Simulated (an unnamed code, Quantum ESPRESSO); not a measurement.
## ZrS2 (P-3m1): Raman and infrared activity

Which lines does ZrS2 (P-3m1) show in Raman and infrared spectra?

Main program and level: Quantum ESPRESSO 8.0 development, patched; DFT LDA, scalar-relativistic, plane waves, PseudoDojo norm-conserving pseudopotentials.

Experimental background.

For ZrS2, trigonal layered 1T (bulk crystal), “High temperature equilibrium of 3D and 2D chalcogenide perovskites” (2022, arxiv:2212.01429) quotes earlier work: lattice constant a 3.663 Å [Literature value quoted for comparison; measurement temperature not given]; lattice constant c 5.821 Å [Literature value quoted for comparison; measurement temperature not given].

“Stress-Tuned Optical Transitions in Layered 1T-MX2 (M= Hf, Zr, Sn; X= S, Se) Crystals” (2022, arxiv:2210.12074) quotes from earlier work for ZrS2, 1T octahedral layered (bulk crystal): band gap (fundamental indirect gap, quoted from earlier experiment) 1.68 eV [Literature value; other experiments cited in the same table give 1.70 and 1.78 eV.].

For ZrS2, 1T trigonal (phase I) (commercial powder at ambient conditions), “Deviatoric stress-induced metallization, layer reconstruction and collapse of van der Waals bonded zirconium disulfide” (2024, pmc:11193816) gives, by Raman scattering, 532 nm: Raman mode (Eg in-plane) 248.8 cm⁻¹; Raman mode (A1g out-of-plane) 332.7 cm⁻¹ [Overlaps with a broad neighbouring peak at 312.7 cm-1].

Most raw output is cut from this account.

### 1. The starting structure

The structure is trigonal, space group P-3m1 (No. 164). Conventional cell: a = 3.691 Å, b = 3.691 Å, c = 6.041 Å, α = 90.00°, β = 90.00°, γ = 120.00°. Nearest to Zr lie 6 S at 2.57 Å. S has 3 Zr at 2.57 Å nearest. Farther neighbours and most contacts between anions are not listed.

### 2. A first look

Before anything dear is run, a loose run with smearing shows whether this is a metal and how far the cell is from rest.

probe.in reads:

```
&control
   calculation = 'scf'
   prefix = 'x'
   outdir = './tmp'
   pseudo_dir = './pseudo'
   tprnfor = .true.
   tstress = .true.
   verbosity = 'high'
/
&system
   ibrav = 4
   celldm(1) = 6.97570204
   celldm(3) = 1.63653507
   nat = 3
   ntyp = 2
   ecutwfc = 70.0
   occupations = 'smearing'
   smearing = 'gaussian'
   degauss = 0.01
/
&electrons
   conv_thr = 1.0d-07
   mixing_beta = 0.7
   electron_maxstep = 100
/
ATOMIC_SPECIES
 Zr     91.2240  Zr.upf
 S      32.0600  S.upf
ATOMIC_POSITIONS crystal
 Zr     0.000000000   0.000000000   0.000000000
 S      0.666666670   0.333333330   0.762090030
 S      0.333333330   0.666666670   0.237909970
K_POINTS automatic
 6 6 4 0 0 0
```

Started as:

```sh
OMP_NUM_THREADS=1 mpirun -n 8 pw.x -nk 8 -in probe.in > probe.out
```

Numbers from this step:

```
volume per atom   : 23.76 Å³
pressure          : -4.455 GPa
gap on the k-mesh : 0.9484 eV
```

A gap of 0.95 eV opens on this mesh, so the crystal is taken as an insulator; the start stands at -4.5 GPa.

### 3. Relaxing the cell and atoms

Frequencies change by per cents with a per cent of volume, so the structure is first brought to rest at this level of theory.

relax.in reads:

```
&control
   calculation = 'vc-relax'
   prefix = 'x'
   outdir = './tmp'
   pseudo_dir = './pseudo'
   tprnfor = .true.
   tstress = .true.
   forc_conv_thr = 2.0d-05
   etot_conv_thr = 1.0d-07
   nstep = 40
/
&system
   ibrav = 4
   celldm(1) = 6.97570204
   celldm(3) = 1.63653507
   nat = 3
   ntyp = 2
   ecutwfc = 70.0
   occupations = 'fixed'
   nbnd = 14
/
&electrons
   conv_thr = 1.0d-11
   mixing_beta = 0.7
   electron_maxstep = 100
/
&ions
/
&cell
   press_conv_thr = 0.2
/
ATOMIC_SPECIES
 Zr     91.2240  Zr.upf
 S      32.0600  S.upf
ATOMIC_POSITIONS crystal
 Zr     0.000000000   0.000000000   0.000000000
 S      0.666666670   0.333333330   0.762090030
 S      0.333333330   0.666666670   0.237909970
K_POINTS automatic
 9 9 6 0 0 0
```

Started as:

```sh
OMP_NUM_THREADS=1 mpirun -n 8 pw.x -nk 8 -in relax.in > relax.out
```

Relaxation path:

| step | energy less that of the first step (eV) | largest force (eV/Å) | volume (Å³) |
| --- | --- | --- | --- |
| 1 | 0.0000 | 0.2903 | 71.29 |
| 2 | -0.0373 | 0.0274 | 69.66 |
| 3 | -0.0499 | 0.2769 | 68.13 |
| 4 | -0.0533 | 0.2645 | 67.80 |
| 5 | -0.0573 | 0.2173 | 67.48 |
| 6 | -0.0617 | 0.1438 | 67.02 |
| 7 | -0.0654 | 0.0431 | 66.34 |
| 8 | -0.0675 | 0.0142 | 65.81 |
| 9 | -0.0713 | 0.0728 | 64.97 |
| 10 | -0.0763 | 0.1141 | 63.94 |
| 11 | -0.0811 | 0.1247 | 62.74 |
| 12 | -0.0833 | 0.0747 | 63.03 |
| 13 | -0.0841 | 0.0056 | 63.31 |
| 14 | -0.0841 | 0.0005 | 63.29 |
| 15 | -0.0841 | 0.0000 | 63.29 |
| 16 | -0.0840 | 0.0000 | 63.29 |

| conventional cell, symmetrised | before | after | change |
| --- | --- | --- | --- |
| a (Å) | 3.691 | 3.596 | -2.6 % |
| b (Å) | 3.691 | 3.596 | -2.6 % |
| c (Å) | 6.041 | 5.652 | -6.4 % |
| volume (Å³/atom) | 23.76 | 21.10 | -11.2 % |

The atoms that moved most (Å, as changes of fractional coordinates times the final cell):

| atom | dx | dy | dz | length |
| --- | --- | --- | --- | --- |
| S3 | 0.000 | 0.000 | 0.107 | 0.107 |
| S2 | 0.000 | 0.000 | -0.107 | 0.107 |

The relaxed structure:

```
CELL_PARAMETERS angstrom
3.59593 0.00000 0.00000
-1.79797 3.11417 0.00000
0.00000 0.00000 5.65217
ATOMIC_POSITIONS crystal
Zr 0.00000 0.00000 0.00000
S 0.66667 0.33333 0.74311
S 0.33333 0.66667 0.25689
```

The last row of the table of steps is pw.x's closing run on a basis chosen anew for the final cell, so its energy can jump.

Numbers from this step:

- volume per atom: 21.10 Å³
- pressure: 0.001333 GPa
- gap on the k-mesh: 0.5057 eV

The volume changes by -11.2 % from the cell with which this run began.

### 4. Ground state

Perturbation theory inherits every error of the wavefunctions, so the threshold is set near the limit of the arithmetic. With a gap, occupations are fixed, which also allows the response to an electric field.

scf.in reads:

```
&control
   calculation = 'scf'
   prefix = 'x'
   outdir = './tmp'
   pseudo_dir = './pseudo'
   tprnfor = .true.
   tstress = .true.
/
&system
   ibrav = 4
   celldm(1) = 6.79532287
   celldm(3) = 1.57182422
   nat = 3
   ntyp = 2
   ecutwfc = 70.0
   occupations = 'fixed'
   nbnd = 14
/
&electrons
   conv_thr = 1.0d-12
   mixing_beta = 0.7
   electron_maxstep = 100
/
ATOMIC_SPECIES
 Zr     91.2240  Zr.upf
 S      32.0600  S.upf
ATOMIC_POSITIONS crystal
 Zr     0.000000000   0.000000000   0.000000000
 S      0.666666667   0.333333333   0.743105727
 S      0.333333333   0.666666667   0.256894273
K_POINTS automatic
 9 9 6 0 0 0
```

Started as:

```sh
OMP_NUM_THREADS=1 mpirun -n 8 pw.x -nk 8 -in scf.in > scf.out
```

The cell stands at 0.0013 GPa, close enough for phonons.

### 5. Zone-centre response

At q = 0 one unit cell holds all displacements; symmetry groups them into irreducible representations that are solved one by one. The response to a field gives ε∞ and the Born charges, which polar modes need. Third-order response adds the Raman tensors.

ph.in reads:

```
phonons
&inputph
   prefix = 'x'
   outdir = './tmp'
   fildyn = 'g.dyn'
   tr2_ph = 1.0d-18
   epsil = .true.
   lraman = .true.
   elop = .true.
/
0.000000000000 0.000000000000 0.000000000000
```

Started as:

```sh
OMP_NUM_THREADS=1 mpirun -n 8 ph.x -nk 8 -in ph.in > ph.out
```

This step gave:

```yaml
miss_of_the_charge_sum_rule: 0.08416 e
largest_acoustic_frequency_at_the_zone_centre_before_the_sum_rule: 0.76 cm⁻¹
highest_optical_zone_centre_mode_no_lo_to_term: 326.2 cm⁻¹
lowest_optical_zone_centre_mode: 163.9 cm⁻¹
mean_high_frequency_dielectric_constant: 11.84
largest_born_charge_in_size_third_of_the_trace: 5.567 e
```

Born charge (rows field, columns displacement), before the sum rule (e), principal values of the symmetric part by kind of site:

| atom | atoms with these values | low | middle | high | mean |
| --- | --- | --- | --- | --- | --- |
| Zr1 | 1 | 2.23 | 7.23 | 7.23 | 5.57 |
| S2 | 2 | -3.66 | -3.66 | -1.12 | -2.81 |

In full for Zr1:

```
7.23 0.00 0.00
0.00 7.23 0.00
0.00 0.00 2.23
```

High-frequency dielectric tensor:

```
14.02  0.00  0.00
 0.00 14.02  0.00
 0.00  0.00  7.50
```

The acoustic modes at Γ come out as far as 0.8 cm⁻¹ from zero, where they should vanish, a small numerical error; the Born charges miss their sum rule by 0.084 e, too much: mesh or cutoff is short for the field response.

### 6. Zone-centre analysis

A rigid shift of the crystal must cost nothing, but grids and finite bases break this; the acoustic sum rule is imposed before the matrix is diagonalised again. With Born charges the intensities follow, and the static dielectric tensor.

dynmat.in reads:

```
&input
   fildyn = 'g.dyn'
   asr = 'crystal'
   fileig = 'dynmat.eig'
   lperm = .true.
/
```

Started as:

```sh
dynmat.x -in dynmat.in > dynmat.out
```

Numbers from this step:

- mean static dielectric constant: 39.20

Unit eigenvectors of the mass-weighted matrix after the sum rule; no LO-TO term. The modes at Γ (shares of kinetic energy by element, %):

| mode | frequency (cm⁻¹) | symmetry | Zr % | S % |
| --- | --- | --- | --- | --- |
| 1 | 0.0 | acoustic | 59 | 41 |
| 2 | 0.0 | acoustic | 59 | 41 |
| 3 | 0.0 | acoustic | 59 | 41 |
| 4 | 163.9 | Eu | 41 | 59 |
| 5 | 163.9 | Eu | 41 | 59 |
| 6 | 255.3 | Eg | 0 | 100 |
| 7 | 255.3 | Eg | 0 | 100 |
| 8 | 321.0 | A1g | 0 | 100 |
| 9 | 326.2 | A2u | 41 | 59 |

Displacements in mode 5 (163.9 cm⁻¹), the largest set to 1:
```
Zr1  0.70 -0.21  0.00
S2  -1.00  0.30  0.00
S3  -1.00  0.30  0.00
```

Displacements in mode 6 (255.3 cm⁻¹), the largest set to 1:
```
Zr1  0.00  0.00  0.00
S2   1.00  0.00  0.00
S3  -1.00  0.00  0.00
```

Degenerate modes summed, no LO-TO term. Lines of the infrared spectrum (strongest = 100):

| position (cm⁻¹) | lines merged | label | IR intensity, relative |
| --- | --- | --- | --- |
| 164 | 2 | Eu | 100 |
| 255 | 2 | Eg | 0.0 |
| 321 | 1 | A1g | 0.0 |
| 326 | 1 | A2u | 4.7 |

Degenerate modes summed. Raman lines, with heights relative to the strongest:

| position (cm⁻¹) | lines merged | label | Raman activity, relative |
| --- | --- | --- | --- |
| 164 | 2 | Eu | 0.0 |
| 255 | 2 | Eg | 5.2 |
| 321 | 1 | A1g | 100 |
| 326 | 1 | A2u | 0.0 |

Static dielectric tensor (ions relaxed, fixed cell):

```
54.56  0.00  0.00
 0.00 54.56  0.00
 0.00  0.00  8.47
```

The rule moves no optical mode by more than 0.1 cm⁻¹.

### 7. Sum rules set otherwise (asr no)

Without the rule the raw error of the acoustic modes shows.

dynmat.in reads:

```
&input
   fildyn = 'g.dyn'
   asr = 'no'
   fileig = 'dynmat.eig'
   lperm = .true.
/
```

Started as:

```sh
dynmat.x -in dynmat.in > dynmat.out
```

Read from the output:

```yaml
mean_static_dielectric_constant: 39.36
```

Zone-centre frequencies as printed; negative means imaginary. Modes:

| mode | frequency (cm⁻¹) |
| --- | --- |
| 1 | 0.49 |
| 2 | 0.76 |
| 3 | 0.76 |
| 4 | 163.9 |
| 5 | 163.9 |
| 6 | 255.3 |
| 7 | 255.3 |
| 8 | 321 |
| 9 | 326.2 |

Against the first rule no mode moves by more than 0.8 cm⁻¹.

### 8. Sum rules set otherwise: a sum rule for molecules or wires on a crystal

This rule also removes rotations, which suits wires and not a crystal; it is tried to see the harm.

dynmat.in reads:

```
&input
   fildyn = 'g.dyn'
   asr = 'one-dim'
   fileig = 'dynmat.eig'
   lperm = .true.
/
```

Started as:

```sh
dynmat.x -in dynmat.in > dynmat.out
```

The program raised no error, yet the settings are not those of a careful run.

The fault: a sum rule for molecules or wires on a crystal; 1 optical mode is projected out to zero frequency, as if it were a rotation, and the static dielectric tensor is spoilt.

For a crystal the rule has to be 'simple' or 'crystal'.

Zone-centre frequencies as printed; negative means imaginary. Modes:

| mode | frequency (cm⁻¹) |
| --- | --- |
| 1 | 0 |
| 2 | 0 |
| 3 | 0 |
| 4 | 0 |
| 5 | 163.9 |
| 6 | 210 |
| 7 | 255.3 |
| 8 | 321 |
| 9 | 326.2 |

### 9. Modes along a direction of q (1 0 0)

A longitudinal polar mode sets up a macroscopic field that stiffens it; the term hangs on the direction from which q goes to zero.

dynmat.in reads:

```
&input
   fildyn = 'g.dyn'
   asr = 'crystal'
   fileig = 'dynmat.eig'
   q(1) = 1.0
   q(2) = 0.0
   q(3) = 0.0
/
```

Started as:

```sh
dynmat.x -in dynmat.in > dynmat.out
```

Read from the output:

| Item | Value |
| --- | --- |
| highest mode moved by the LO-TO term | 323.3 cm⁻¹ |

Zone-centre frequencies as printed; negative means imaginary. Modes:

| mode | frequency (cm⁻¹) |
| --- | --- |
| 1 | 0 |
| 2 | 0 |
| 3 | 0 |
| 4 | 163.9 |
| 5 | 255.3 |
| 6 | 255.3 |
| 7 | 321 |
| 8 | 323.3 |
| 9 | 326.2 |

The field moves one mode, from 164 to 323 cm⁻¹; the others stay.

### 10. The LO-TO splitting (0 0 1)

dynmat.in reads:

```
&input
   fildyn = 'g.dyn'
   asr = 'crystal'
   fileig = 'dynmat.eig'
   q(1) = 0.0
   q(2) = 0.0
   q(3) = 1.0
/
```

Started as:

```sh
dynmat.x -in dynmat.in > dynmat.out
```

This step gave:

* highest mode moved by the LO-TO term: 346.6 cm⁻¹

Zone-centre frequencies as printed; negative means imaginary. Modes:

| mode | frequency (cm⁻¹) |
| --- | --- |
| 1 | 0 |
| 2 | 0 |
| 3 | 0 |
| 4 | 163.9 |
| 5 | 163.9 |
| 6 | 255.3 |
| 7 | 255.3 |
| 8 | 321 |
| 9 | 346.6 |

The field moves one mode, from 326 to 347 cm⁻¹; the others stay.

### 11. The LO-TO splitting (1 1 1)

dynmat.in reads:

```
&input
   fildyn = 'g.dyn'
   asr = 'crystal'
   fileig = 'dynmat.eig'
   q(1) = 1.0
   q(2) = 1.0
   q(3) = 1.0
/
```

Started as:

```sh
dynmat.x -in dynmat.in > dynmat.out
```

This step gave:

```yaml
highest_mode_moved_by_the_lo_to_term: 340.2 cm⁻¹
```

Zone-centre frequencies as printed; negative means imaginary. Modes:

| mode | frequency (cm⁻¹) |
| --- | --- |
| 1 | 0 |
| 2 | 0 |
| 3 | 0 |
| 4 | 163.9 |
| 5 | 255.3 |
| 6 | 255.3 |
| 7 | 285.8 |
| 8 | 321 |
| 9 | 340.2 |

The field moves 2 modes; the highest of them now lies at 340 cm⁻¹, where the highest that moved away lay at 326.

### 12. A second program

A second program on the same cell, potentials, cutoff and meshes tests the implementation of the phonon response, not its convergence. Its field response is summed in its own way. Its k mesh is centred on Γ.

This step: DFT LDA, scalar-relativistic, plane waves, PseudoDojo norm-conserving pseudopotentials (unnamed code).

input.yaml reads:

```yaml
crystal:
  lattice:
    - [3.5959300044, 0.0, 0.0]
    - [-1.7979650022, 3.114166734, 0.0]
    - [0.0, 0.0, 5.6521698883]
  atoms:
    - { symbol: Zr, position: [0.0, 0.0, 0.0] }
    - { symbol: S, position: [0.6666666667, 0.3333333333, 0.7431057266] }
    - { symbol: S, position: [0.3333333333, 0.6666666667, 0.2568942734] }
kpoints:
  mp_grid: { grid: [9, 9, 6] }
hamiltonian:
  xc: lda
  pseudopotentials: { kind: nc, accuracy: standard }
scf:
  occupations: { method: fixed }
output:
  eigenvalues: true
basis:
  ecutwfc: 952.399
phonons:
  method: dfpt
  dielectric: true
  rigid_motions: translations
  raman: true
```

Started as:

```sh
dft run input.yaml --threads 8 --pin off --max-ram 16384MiB --backend cpu --events-out ev --progress --plain --runs-dir out
```

Elapsed: 5.8 min, on 8 threads; peak memory 3.3 GiB.

Numbers from this step:

```yaml
sum_rule_residual_before_enforcement: 1.20e-4 eV/Å²
miss_of_the_charge_sum_rule: 7.95e-4 e
estimated_error_of_the_dielectric_tensor: 0.05206
estimated_error_of_the_born_charges: 0.05066 e
mean_high_frequency_dielectric_constant: 11.27
largest_born_charge_in_size_third_of_the_trace: 5.447 e
mean_static_dielectric_constant: 37.13
highest_mode_moved_by_the_lo_to_term: 346.5 cm⁻¹
```

Transverse modes. Infrared lines, with heights relative to the strongest:

| position (cm⁻¹) | label | IR intensity ((D/Å)²/amu), degenerate modes summed, relative |
| --- | --- | --- |
| 164 | Eu | 100 |
| 255 | Eg | 0.0 |
| 321 | A1g | 0.0 |
| 326 | A2u | 5.0 |

Activity x (w_L - w)^4 (n + 1)/w, 532 nm, 300 K. Lines of the Raman spectrum (strongest = 100):

| position (cm⁻¹) | label | Stokes intensity, strongest 100 |
| --- | --- | --- |
| 164 | Eu | 0.0 |
| 255 | Eg | 6.8 |
| 321 | A1g | 100 |
| 326 | A2u | 0.0 |

The log warns that the force constants on this k mesh are to be taken as unconverged.

### 13. The two compared: QE PseudoDojo and the unnamed code, PseudoDojo

Numbers from this step:

```
root-mean-square difference : 0.01 cm⁻¹
largest difference          : 0.01 cm⁻¹
```

Frequencies side by side, by row:

| q (reciprocal lattice) | mode | QE PseudoDojo (cm⁻¹) | unnamed code, PseudoDojo (cm⁻¹) |
| --- | --- | --- | --- |
| 0 0 0 | 1 | 0 | 0 |
| 0 0 0 | 2 | 0 | 0 |
| 0 0 0 | 3 | 0 | 0 |
| 0 0 0 | 4 | 163.9 | 163.9 |
| 0 0 0 | 5 | 163.9 | 163.9 |
| 0 0 0 | 6 | 255.3 | 255.3 |
| 0 0 0 | 7 | 255.3 | 255.3 |
| 0 0 0 | 8 | 321 | 321 |
| 0 0 0 | 9 | 326.2 | 326.2 |

The two runs side by side. Further quantities:

| quantity | QE PseudoDojo | unnamed code, PseudoDojo |
| --- | --- | --- |
| mean ε∞ | 11.85 | 11.27 |
| largest Born charge in size (e; the first before, the second after the charge sum rule) | 5.567 | 5.447 |
| summed IR intensity ((D/Å)²/amu) | 67.68 | 64.09 |
| summed Raman activity (Å⁴/amu) | 3663 | 4015 |

At the zone centre the largest difference (acoustic modes at Γ apart) is 0.003 % of the highest mode; the summed Raman activity differs by 8.8 %.

### 14. Results

```json
{"space group after relaxation": "P-3m1", "volume per atom": "21.1 Å³", "gap on the k-mesh": "0.506 eV", "highest optical zone-centre mode (no LO-TO term)": "326.2 cm⁻¹", "lowest optical zone-centre mode": "163.9 cm⁻¹", "highest mode moved by the LO-TO term (probably not converged in the k mesh)": "346.6 cm⁻¹", "mean high-frequency dielectric constant (probably not converged in the k mesh)": "11.8", "largest Born charge in size (third of the trace) (probably not converged in the k mesh)": "5.57 e", "mean static dielectric constant (probably not converged in the k mesh)": "39.2", "imaginary optical modes at the zone centre (no q mesh in this session)": "none", "largest difference from the unnamed code, PseudoDojo": "0.01 cm⁻¹"}
```

**Reading.** The largest Raman activity of ZrS2 (P-3m1) lies at 321 cm⁻¹ and the strongest infrared line at 164 cm⁻¹ (transverse modes). At the LDA level the optical modes of ZrS2 (P-3m1) at the zone centre (no LO-TO term) run from 164 to 326 cm⁻¹. Along the directions run, the highest mode that the macroscopic field moves lies at 347 cm⁻¹. Lattice motion raises the mean dielectric constant from 11.84 to 39.20. The Born charges miss their sum rule by 0.084 e, a sign that the k mesh or the cutoff is short for the field response. The Raman intensities rest on static tensors of the transverse modes; green light lies near or above this gap, where resonance changes them. ε∞, the Born charges and what follows from them are probably not converged in the k mesh. Of the 6 optical modes, 3 are infrared active alone and 3 are Raman active alone; inversion symmetry keeps the two sets apart. QE PseudoDojo and the unnamed code, PseudoDojo agree to 0.01 cm⁻¹ (0.003 % of the highest mode compared) on all solved modes but the acoustic ones at Γ, without the LO-TO term. The mean ε∞ is 11.85 against 11.27: the first is summed on the ground state's k mesh, while the unnamed code refines the mesh of its field response. These are harmonic frequencies at zero temperature: anharmonic shifts and linewidths and thermal expansion are left out. The unnamed code's log warns that force constants on this k mesh are to be taken as unconverged, an error that the frequencies of both programs share. The build is a development version in which the Raman tensors of release 7.5 are mended; dynmat.x leaves out the electro-optic term of LO lines. The structure comes from a database and need not be the phase that is stable at ambient conditions.

Calculation against experiment:

```
                           quantity  measured  LDA PseudoDojo norm-conserving, Quantum ESPRESSO
             lattice constant a (Å)     3.663                                    3.596 (-1.8 %)
             lattice constant c (Å)     5.821                                    5.652 (-2.9 %)
  band gap (gap on the k-mesh) (eV)      1.68                                   0.51 (-1.17 eV)
     Raman mode, Eg in-plane (cm⁻¹)     248.8                                      255 (+2.6 %)
Raman mode, A1g out-of-plane (cm⁻¹)     332.7                                      321 (-3.5 %)
```

Measured values from arxiv:2212.01429 (2022), arxiv:2210.12074 (2022) and pmc:11193816 (2024).

Verdict: The lattice constant a is off by -1.8 %: a clear miss. The lattice constant c is off by -2.9 %: a clear miss. The band gap is off by -1.17 eV. Local and semilocal functionals usually give gaps below the measured ones. The computed gap is read on a k-mesh, which can miss the band edges. Zero-point and thermal motion shift the measured gap. The Raman mode is off by +2.6 %: good agreement. The Raman mode is off by -3.5 %: fair agreement. The grades are ours: good and fair within 0.7 and 1.5 % for the lattice constant a, 0.8 and 2 % for the lattice constant c and 3 and 7 % for the Raman mode. For lattice constants and Raman mode the calculation has a static lattice, without zero-point motion or thermal expansion. Limits of convergence are named above.

[Host names and launcher messages were left out of these logs when they were recorded.]

[Logs are printed without paths, hosts, clocks, repeated set-up lines and the standing remarks that a program may print on its own settings, such as how far it seeks lower states.]

[Hosts, paths, dates, database ids (printed as entryN), source tags and the programs' standing remarks are cut or masked in the printed files.]
